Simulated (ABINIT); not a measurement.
## CsSnBr3 (Pm-3m): G0W0 in ABINIT against the exchange cutoff

How does the gap of CsSnBr3 (Pm-3m) converge in the exchange cutoff?

Program: ABINIT 10.8.3. Level of theory: PBE and many-body steps on it, plane waves. Results are calculated unless marked as measured.

## 1. Set-up

Symmetry: Pm-3m, No. 221, cubic system. The conventional cell has a = 5.839 Å, b = 5.839 Å, c = 5.839 Å, α = 90.00°, β = 90.00°, γ = 90.00°. Cs has 12 Br at 4.13 Å nearest. Sn has 6 Br at 2.92 Å nearest. Nearest to Br lie 2 Sn at 2.92 Å and 4 Cs at 4.13 Å. Farther neighbours and most contacts between anions are not listed.

Coordinates:

```cif
data_structure
_symmetry_space_group_name_H-M 'Pm-3m'
_symmetry_Int_Tables_number 221
_cell_length_a 5.8390
_cell_length_b 5.8390
_cell_length_c 5.8390
_cell_angle_alpha 90.000
_cell_angle_beta 90.000
_cell_angle_gamma 90.000
_cell_volume 199.07
loop_
_atom_site_label
_atom_site_type_symbol
_atom_site_symmetry_multiplicity
_atom_site_Wyckoff_symbol
_atom_site_fract_x
_atom_site_fract_y
_atom_site_fract_z
_atom_site_occupancy
Cs1 Cs 1 a 0.00000 0.00000 0.00000 1
Sn1 Sn 1 b 0.50000 0.50000 0.50000 1
Br1 Br 3 c 0.50000 0.00000 0.50000 1
```

The cell and positions are those that the Materials Project relaxed with its own functionals (PBE, PBE+U or r2SCAN), kept fixed. Spin-orbit coupling is left out unless a step names it.

## 2. Screening, 2×2×2 mesh, 172 bands, screening to 130.6 eV

This step: ABINIT 10.8.3; RPA screening on PBE, plane waves, norm-conserving pseudopotentials.

The RPA dielectric matrix is built and inverted for each q.

run.abi reads:

```
acell 3*1.0 Angstrom
rprim 
  5.839005610000 0.000000000000 0.000000000000
  0.000000000000 5.839005610000 0.000000000000
  0.000000000000 0.000000000000 5.839005610000
ntypat 3
znucl 55 50 35
natom 5
typat 1 2 3 3 3
xred 
  0.000000000000 0.000000000000 0.000000000000
  0.500000000000 0.500000000000 0.500000000000
  0.500000000000 0.000000000000 0.500000000000
  0.500000000000 0.500000000000 0.000000000000
  0.000000000000 0.500000000000 0.500000000000
pp_dirpath "pseudos"
pseudos "Cs.upf, Sn.upf, Br.upf"
ecut 32
ngkpt 2 2 2
nshiftk 1
shiftk 0 0 0
kptopt 1
chksymbreak 0
istwfk *1
occopt 1
irdwfk 1
optdriver 3
nband 172
ecuteps 4.8
inclvkb 2
awtr 1
symchi 1
indata_prefix "in"
outdata_prefix "out"
tmpdata_prefix "tmp"
```

The run is started by

```sh
$ OMP_NUM_THREADS=1 mpirun -n 8 abinit run.abi > log
```

What it wrote:

```text
.Version 10.8.3 of ABINIT. v10.8.2 released Aug 2026.

 Symmetries : space group Pm -3 m (#221); Bravais cP (primitive cubic)
[... echo of the input left out ...]
== DATASET  1 ==================================================================
-   mpi_nproc: 8, omp_nthreads: 1 (-1 if OMP is not activated)

--- !DatasetInfo
iteration_state: {dtset: 1, }
dimensions: {natom: 5, nkpt: 4, mband: 172, nsppol: 1, nspinor: 1, nspden: 1, mpw: 11656, }
cutoff_energies: {ecut:  32.0, pawecutdg:  -1.0, }
electrons: {nelect:   4.40000000E+01, charge:   0.00000000E+00, occopt:   1.00000000E+00, tsmear:   1.00000000E-02, }

 SCREENING: Calculation of the susceptibility and dielectric matrices

 Based on a program developped by R.W. Godby, V. Olevano, G. Onida, and L. Reining.
 Incorporated in ABINIT by V. Olevano, G.-M. Rignanese, and M. Torrent.
.Using double precision arithmetic ; gwpc =  8

[... cell and pseudopotentials left out ...]
--------------------------------------------------------------------------------

 ==== K-mesh for the wavefunctions ====
 Number of points in the irreducible wedge :     4
[... list of points left out ...]
 Together with 48 symmetry operations and time-reversal symmetry
 yields     8 points in the full Brillouin Zone.

 ==== Q-mesh for the screening function ====
 Number of points in the irreducible wedge :     4
[... list of points left out ...]
 Together with 48 symmetry operations and time-reversal symmetry
 yields     8 points in the full Brillouin Zone.

 setmesh: FFT mesh size selected  =    40x   40x   40
          total number of points  =        64000

 vcoul_init : cutoff-mode = AUXILIARY_FUNCTION
 q-points for optical limit:   1
     1)      0.000010    0.000020    0.000030

- screening: taking advantage of time-reversal symmetry
- Maximum band index for partially occupied states nbvw = 22
- Remaining bands to be divided among processors   nbcw = 150
- Number of bands treated by each node ~18

 Number of electrons calculated from density =   44.0000; Expected =   44.0000
 average of density, n =  0.032752
 r_s =    1.9389
 omega_plasma =   17.4572 [eV]

 calculating chi0 at frequencies [eV] :
  1    0.000000E+00    0.000000E+00
  2    0.000000E+00    1.745723E+01

--------------------------------------------------------------------------------
  q-point number  1        q = ( 0.000000, 0.000000, 0.000000) [r.l.u.]
--------------------------------------------------------------------------------
[... chi0 elements left out ...]
 For q-point:  0.000010 0.000020 0.000030
  dielectric constant = 108.3064
  dielectric constant without local fields = 137.1755

  Average fulfillment of the sum rule on Im[epsilon] for q-point    1 :     73.15  [%]
[... wings left out ...]
  q-point number  2        q = ( 0.500000, 0.000000, 0.000000) [r.l.u.]
--------------------------------------------------------------------------------
[... chi0 elements left out ...]
  Average fulfillment of the sum rule on Im[epsilon] for q-point    2 :     80.51  [%]

 [... 2 further q-points ...]
```

Elapsed: 53 s, on 8 MPI ranks of Intel Xeon Platinum 8488C (Sapphire Rapids), shared host; peak memory 3.3 GiB; 7 min of CPU time.

Numbers from this step:

```yaml
eps_infinity_with_local_fields_on_this_mesh_along_the_program_s_q_direction: 108.3
the_same_without_local_fields: 137.2
plasma_frequency: 17.46 eV
plane_waves_in_the_screening_matrix: 691
```

Local fields lower ε∞ by 21 %. The value itself is an artefact of the mesh, where one narrow direct gap carries too much weight.

## 3. 3.2 Ha

This step: G0W0 on PBE, plane waves, norm-conserving pseudopotentials.

Changes to run.abi since step 2:

```diff
@@ -26,8 +26,17 @@
 irdwfk 1
-optdriver 3
+optdriver 4
 nband 172
+gwcalctyp 0
+ecutsigx 3.2
+symsigma 1
+nkptgw 2
+kptgw 
+  0.5000000000 0.5000000000 0.5000000000
+  0.0000000000 0.0000000000 0.0000000000
+bdgw 
+  19 25
+  20 25
 ecuteps 4.8
-inclvkb 2
-awtr 1
-symchi 1
+irdscr 1
+ppmodel 1
 indata_prefix "in"
```

What it wrote:

```text
.Version 10.8.3 of ABINIT. v10.8.2 released Aug 2026.

 Symmetries : space group Pm -3 m (#221); Bravais cP (primitive cubic)
[... echo of the input left out ...]
== DATASET  1 ==================================================================
-   mpi_nproc: 8, omp_nthreads: 1 (-1 if OMP is not activated)

--- !DatasetInfo
iteration_state: {dtset: 1, }
dimensions: {natom: 5, nkpt: 4, mband: 172, nsppol: 1, nspinor: 1, nspden: 1, mpw: 11656, }
cutoff_energies: {ecut:  32.0, pawecutdg:  -1.0, }
electrons: {nelect:   4.40000000E+01, charge:   0.00000000E+00, occopt:   1.00000000E+00, tsmear:   1.00000000E-02, }

 SIGMA: Calculation of the GW corrections

 Based on a program developped by R.W. Godby, V. Olevano, G. Onida, and L. Reining.
 Incorporated in ABINIT by V. Olevano, G.-M. Rignanese, and M. Torrent.
.Using double precision arithmetic ; gwpc =  8

[... cell and pseudopotentials left out ...]
--------------------------------------------------------------------------------

 ==== K-mesh for the wavefunctions ====
 Number of points in the irreducible wedge :     4
[... list of points left out ...]
 Together with 48 symmetry operations and time-reversal symmetry
 yields     8 points in the full Brillouin Zone.

 ==== Q-mesh for screening function ====
 Number of points in the irreducible wedge :     4
[... list of points left out ...]
 Together with 48 symmetry operations and time-reversal symmetry
 yields     8 points in the full Brillouin Zone.

 vcoul_init : cutoff-mode = AUXILIARY_FUNCTION
 q-points for optical limit:   1
     1)      0.000010    0.000020    0.000030
 setmesh: FFT mesh size selected  =    40x   40x   40
          total number of points  =        64000

 Number of electrons calculated from density =   44.0000; Expected =   44.0000
 average of density, n =  0.032752
 r_s =    1.9389
 omega_plasma =   17.4572 [eV]

 === KS Band Gaps ===
  >>>> For spin  1
   Minimum direct gap =   0.5043 [eV], located at k-point      :   0.5000  0.5000  0.5000
   Fundamental gap    =   0.5043 [eV], Top of valence bands at :   0.5000  0.5000  0.5000
                                       Bottom of conduction at :   0.5000  0.5000  0.5000
 SIGMA fundamental parameters:
 PLASMON POLE MODEL  1
 number of plane-waves for SigmaX                  365
 number of plane-waves for SigmaC and W            365
 number of plane-waves for wavefunctions         11633
 number of bands                                   172
 number of independent spin polarizations            1
 number of spinorial components                      1
 number of k-points in IBZ                           4
 number of q-points in IBZ                           4
 number of symmetry operations                      48
 number of k-points in BZ                            8
 number of q-points in BZ                            8
 number of frequencies for dSigma/dE                 9
 frequency step for dSigma/dE [eV]                0.25
 number of omega for Sigma on real axis              0
 max omega for Sigma on real axis  [eV]           0.00
 zcut for avoiding poles [eV]                     0.10

 EPSILON^-1 parameters (SCR file):
 dimension of the eps^-1 matrix on file            691
 dimension of the eps^-1 matrix used               365
 number of plane-waves for wavefunctions         11633
 number of bands                                   172
 number of q-points in IBZ                           4
 number of frequencies                               2
 number of real frequencies                          1
 number of imag frequencies                          1

 matrix elements of self-energy operator (all in [eV])

 Perturbative Calculation

--- !SelfEnergy_ee
iteration_state: {dtset: 1, }
kpoint     : [   0.500,    0.500,    0.500, ]
spin       : 1
KS_gap     :    0.504
QP_gap     :    0.605
Delta_QP_KS:    0.101
data: !SigmaeeData |
     Band     E0 <VxcDFT>   SigX SigC(E0)      Z dSigC/dE  Sig(E)    E-E0       E
       19   0.267 -12.879 -16.139   2.949   0.768  -0.301 -13.118  -0.239   0.028
       20   0.267 -12.879 -16.139   2.949   0.768  -0.301 -13.118  -0.239   0.028
       21   0.267 -12.879 -16.139   2.949   0.768  -0.301 -13.118  -0.239   0.028
       22   2.753 -13.763 -14.764   1.484   0.781  -0.281 -13.386   0.377   3.130
       23   3.258  -9.757  -6.116  -3.038   0.793  -0.262  -9.279   0.478   3.735
       24   3.258  -9.757  -6.116  -3.038   0.793  -0.262  -9.279   0.478   3.735
[...]
--- !SelfEnergy_ee
iteration_state: {dtset: 1, }
kpoint     : [   0.000,    0.000,    0.000, ]
spin       : 1
KS_gap     :    5.112
QP_gap     :    5.530
Delta_QP_KS:    0.418
data: !SigmaeeData |
     Band     E0 <VxcDFT>   SigX SigC(E0)      Z dSigC/dE  Sig(E)    E-E0       E
[...]
23   5.013  -6.093  -2.492  -3.407   0.826  -0.210  -5.932   0.160   5.173
       24   6.058  -6.382  -2.696  -3.322   0.826  -0.210  -6.082   0.301   6.358
       25   6.058  -6.382  -2.696  -3.322   0.826  -0.210  -6.082   0.301   6.358

== END DATASET(S) ==============================================================
================================================================================

 -outvars: echo values of variables after computation  --------
           etotal      0.0000000000E+00
            nband         172
             nkpt           4
          spgroup         221
 [... the other variables as echoed above ...]

 Calculation completed.
```

The job ended after 15 s (8 MPI ranks; peak memory 2.3 GiB; 2 min of CPU time).

This step gave:

```
G0W0 gap on the points computed              : 0.605 eV
starting gap on the mesh                     : 0.5042 eV
k of the valence top                         : 0.5, 0.5, 0.5
k of the conduction bottom                   : 0.5, 0.5, 0.5
Z at the valence top                         : 0.781
Z at the conduction bottom                   : 0.793
least direct G0W0 gap on the computed points : 0.605 eV
```

## 4. 6.4 Ha

Changes to run.abi since step 3:

```diff
@@ -29,3 +29,3 @@
 gwcalctyp 0
-ecutsigx 3.2
+ecutsigx 6.4
 symsigma 1
```

What it wrote:

```text
.Version 10.8.3 of ABINIT. v10.8.2 released Aug 2026.

 Symmetries : space group Pm -3 m (#221); Bravais cP (primitive cubic)
[... echo of the input left out ...]
== DATASET  1 ==================================================================
-   mpi_nproc: 8, omp_nthreads: 1 (-1 if OMP is not activated)

--- !DatasetInfo
iteration_state: {dtset: 1, }
dimensions: {natom: 5, nkpt: 4, mband: 172, nsppol: 1, nspinor: 1, nspden: 1, mpw: 11656, }
cutoff_energies: {ecut:  32.0, pawecutdg:  -1.0, }
electrons: {nelect:   4.40000000E+01, charge:   0.00000000E+00, occopt:   1.00000000E+00, tsmear:   1.00000000E-02, }

 SIGMA: Calculation of the GW corrections

 Based on a program developped by R.W. Godby, V. Olevano, G. Onida, and L. Reining.
 Incorporated in ABINIT by V. Olevano, G.-M. Rignanese, and M. Torrent.
.Using double precision arithmetic ; gwpc =  8

[... cell and pseudopotentials left out ...]
--------------------------------------------------------------------------------

 ==== K-mesh for the wavefunctions ====
 Number of points in the irreducible wedge :     4
[... list of points left out ...]
 Together with 48 symmetry operations and time-reversal symmetry
 yields     8 points in the full Brillouin Zone.

 ==== Q-mesh for screening function ====
 Number of points in the irreducible wedge :     4
[... list of points left out ...]
 Together with 48 symmetry operations and time-reversal symmetry
 yields     8 points in the full Brillouin Zone.

 vcoul_init : cutoff-mode = AUXILIARY_FUNCTION
 q-points for optical limit:   1
     1)      0.000010    0.000020    0.000030
 setmesh: FFT mesh size selected  =    45x   45x   45
          total number of points  =        91125

 Number of electrons calculated from density =   44.0000; Expected =   44.0000
[...]
number of omega for Sigma on real axis              0
 max omega for Sigma on real axis  [eV]           0.00
 zcut for avoiding poles [eV]                     0.10

 EPSILON^-1 parameters (SCR file):
 dimension of the eps^-1 matrix on file            691
 dimension of the eps^-1 matrix used               691
 number of plane-waves for wavefunctions         11633
 number of bands                                   172
 number of q-points in IBZ                           4
 number of frequencies                               2
 number of real frequencies                          1
 number of imag frequencies                          1

 matrix elements of self-energy operator (all in [eV])

 Perturbative Calculation

--- !SelfEnergy_ee
iteration_state: {dtset: 1, }
kpoint     : [   0.500,    0.500,    0.500, ]
spin       : 1
KS_gap     :    0.504
QP_gap     :    0.953
Delta_QP_KS:    0.449
data: !SigmaeeData |
     Band     E0 <VxcDFT>   SigX SigC(E0)      Z dSigC/dE  Sig(E)    E-E0       E
       19   0.267 -12.879 -16.378   2.939   0.766  -0.305 -13.308  -0.429  -0.162
       20   0.267 -12.879 -16.378   2.939   0.766  -0.305 -13.308  -0.429  -0.162
       21   0.267 -12.879 -16.378   2.939   0.766  -0.305 -13.308  -0.429  -0.162
[...]
--- !SelfEnergy_ee
iteration_state: {dtset: 1, }
kpoint     : [   0.000,    0.000,    0.000, ]
spin       : 1
KS_gap     :    5.112
QP_gap     :    5.668
Delta_QP_KS:    0.556
data: !SigmaeeData |
     Band     E0 <VxcDFT>   SigX SigC(E0)      Z dSigC/dE  Sig(E)    E-E0       E
[...]
24   6.058  -6.382  -2.745  -3.321   0.826  -0.211  -6.121   0.261   6.319
       25   6.058  -6.382  -2.745  -3.321   0.826  -0.211  -6.121   0.261   6.319

== END DATASET(S) ==============================================================
================================================================================

 -outvars: echo values of variables after computation  --------
           etotal      0.0000000000E+00
            nband         172
             nkpt           4
          spgroup         221
 [... the other variables as echoed above ...]

 Calculation completed.
```

The job ended after 36 s (8 MPI ranks; peak memory 3 GiB; 4.8 min of CPU time).

Numbers from this step:

```
G0W0 gap on the points computed              : 0.9530 eV
starting gap on the mesh                     : 0.5042 eV
k of the valence top                         : 0.5, 0.5, 0.5
k of the conduction bottom                   : 0.5, 0.5, 0.5
Z at the valence top                         : 0.779
Z at the conduction bottom                   : 0.792
least direct G0W0 gap on the computed points : 0.9530 eV
```

## 5. 12.8 Ha

The self-energy is evaluated for the states that the input lists, and the levels follow from it, in one-shot runs by the linearised quasiparticle equation.

Changes to run.abi since step 4:

```diff
@@ -29,3 +29,3 @@
 gwcalctyp 0
-ecutsigx 6.4
+ecutsigx 12.8
 symsigma 1
```

What it wrote:

```text
.Version 10.8.3 of ABINIT. v10.8.2 released Aug 2026.

 Symmetries : space group Pm -3 m (#221); Bravais cP (primitive cubic)
[... echo of the input left out ...]
== DATASET  1 ==================================================================
-   mpi_nproc: 8, omp_nthreads: 1 (-1 if OMP is not activated)

--- !DatasetInfo
iteration_state: {dtset: 1, }
dimensions: {natom: 5, nkpt: 4, mband: 172, nsppol: 1, nspinor: 1, nspden: 1, mpw: 11656, }
cutoff_energies: {ecut:  32.0, pawecutdg:  -1.0, }
[...]
Band     E0 <VxcDFT>   SigX SigC(E0)      Z dSigC/dE  Sig(E)    E-E0       E
[...]
24   6.058  -6.382  -2.748  -3.321   0.826  -0.211  -6.124   0.259   6.317
       25   6.058  -6.382  -2.748  -3.321   0.826  -0.211  -6.124   0.259   6.317

== END DATASET(S) ==============================================================
================================================================================

 -outvars: echo values of variables after computation  --------
           etotal      0.0000000000E+00
            nband         172
             nkpt           4
          spgroup         221
 [... the other variables as echoed above ...]

 Calculation completed.
```

It took 36 s on 8 MPI ranks; peak memory 3 GiB.

Numbers from this step:

- G0W0 gap on the points computed: 0.9670 eV
- starting gap on the mesh: 0.5042 eV
- k of the valence top: 0.5, 0.5, 0.5
- k of the conduction bottom: 0.5, 0.5, 0.5
- least direct G0W0 gap on the computed points: 0.9670 eV

The gap on the mesh goes from 0.50 eV to 0.97 eV, a correction of +0.46 eV.

[end of part 1 of 2]

[Paths, hosts, dates, memory and timing lines, banners, echoed tables and standing remarks are left out of the program output.]

[Logs are printed without paths, hosts, clocks, repeated set-up lines and the standing remarks that a program may print on its own settings, such as how far it seeks lower states.]

[Runs of the session that timed out or met a known fault of the program may be left out.]

[Hosts, paths, dates, database ids (printed as entryN), source tags and the programs' standing remarks are cut or masked in the printed files.]

[G0W0 gaps are taken among the corrected bands and points alone; a level outside them can change the order at an edge.]

[Where the unnamed code stands beside ABINIT at settings called matched, ABINIT's density can come from a denser mesh and the files from another edition; pairs whose starting gaps differed by over 0.03 eV were left out, so agreement reads better than it is.]
